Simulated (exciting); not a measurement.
The Hf L₃ edge of atom 1 in HfS2, space group P-3m1, with 6 S at 2.54 Å (octahedral, site symmetry -3m), was computed at 2 levels: exchange and screened direct term (singlet BSE) and independent particles. Common settings: exciting, all-electron LAPW+lo, LDA, 5×5×2 shifted k points, 30 conduction bands, |G+q| up to 3 bohr⁻¹ (2 in the exchange term), full RPA screening with nempty = 56, Lorentzian half width 2.4 eV.

Energy from the Kohn–Sham onset, core level to the lowest empty state found on the meshes used; all runs on one relative scale:

```
E (eV)  run 1  run 2
 -12.0   0.09   0.13
 -11.5   0.09   0.14
 -11.0   0.10   0.16
 -10.5   0.11   0.17
 -10.0   0.11   0.19
  -9.5   0.12   0.20
  -9.0   0.13   0.22
  -8.5   0.14   0.25
  -8.0   0.15   0.27
  -7.5   0.17   0.31
  -7.0   0.18   0.35
  -6.5   0.20   0.39
  -6.0   0.22   0.45
  -5.5   0.25   0.52
  -5.0   0.28   0.60
  -4.5   0.31   0.71
  -4.0   0.35   0.85
  -3.5   0.40   1.02
  -3.0   0.46   1.23
  -2.5   0.54   1.48
  -2.0   0.64   1.77
  -1.5   0.76   2.05
  -1.0   0.90   2.28
  -0.5   1.07   2.42
   0.0   1.27   2.48
   0.5   1.48   2.49
   1.0   1.68   2.47
   1.5   1.87   2.42
   2.0   2.01   2.32
   2.5   2.11   2.17
   3.0   2.15   1.97
   3.5   2.14   1.77
   4.0   2.10   1.57
   4.5   2.03   1.40
   5.0   1.93   1.27
   5.5   1.80   1.16
   6.0   1.67   1.08
   6.5   1.55   1.02
   7.0   1.44   0.98
   7.5   1.35   0.96
   8.0   1.28   0.96
   8.5   1.24   0.96
   9.0   1.22   0.96
   9.5   1.21   0.95
  10.0   1.21   0.93
  10.5   1.20   0.91
  11.0   1.19   0.87
  11.5   1.16   0.83
  12.0   1.13   0.79
  12.5   1.09   0.75
  13.0   1.04   0.72
  13.5   0.99   0.69
  14.0   0.95   0.67
  14.5   0.91   0.66
  15.0   0.89   0.65
  15.5   0.87   0.64
  16.0   0.86   0.64
  16.5   0.85   0.62
  17.0   0.84   0.61
  17.5   0.82   0.59
  18.0   0.80   0.57
  18.5   0.78   0.56
  19.0   0.76   0.55
  19.5   0.75   0.54
  20.0   0.74   0.52
  20.5   0.73   0.51
  21.0   0.71   0.49
```

Question: Which run is which, and why?

Run 1: independent particles; highest local maximum in the window at 3.1 eV. Run 2: exchange and screened direct term (singlet BSE); highest local maximum in the window at 0.4 eV. The attractive direct term pulls weight down: the curves pass 0.37 at -3.7 and -6.6 eV in the order of the runs. Fine structure above the first lines is partly noise of the 50-point mesh.

Measured cost of this study's runs, whether or not they are used above (exciting, LDA, LAPW, HfS2, 3 atoms, k-mesh 5×5×2), on shared hosts:

| run | empty bands | hardware | runs | wall time |
| --- | --- | --- | --- | --- |
| SCF | – | 2 MPI ranks of Intel Xeon Platinum 8488C (Sapphire Rapids) | 2 | 27 to 38 s each |
| core-level BSE | 30 | 2 MPI ranks of Intel Xeon Platinum 8488C (Sapphire Rapids) | 1 | 36 min |
| independent-particle core spectrum, from stored matrix elements | 30 | 2 threads of Intel Xeon Platinum 8488C (Sapphire Rapids) | 1 | 3 s |

Each time is that of one step. Some steps read the files of earlier runs, which need not all be listed here.

[Banner, clock and machine lines of the logs are left out without a mark of their own.]

[Logs are printed without paths, hosts, clocks, repeated set-up lines and the standing remarks that a program may print on its own settings, such as how far it seeks lower states.]

[Hosts, paths, dates, database ids (printed as entryN), source tags and the programs' standing remarks are cut or masked in the printed files.]
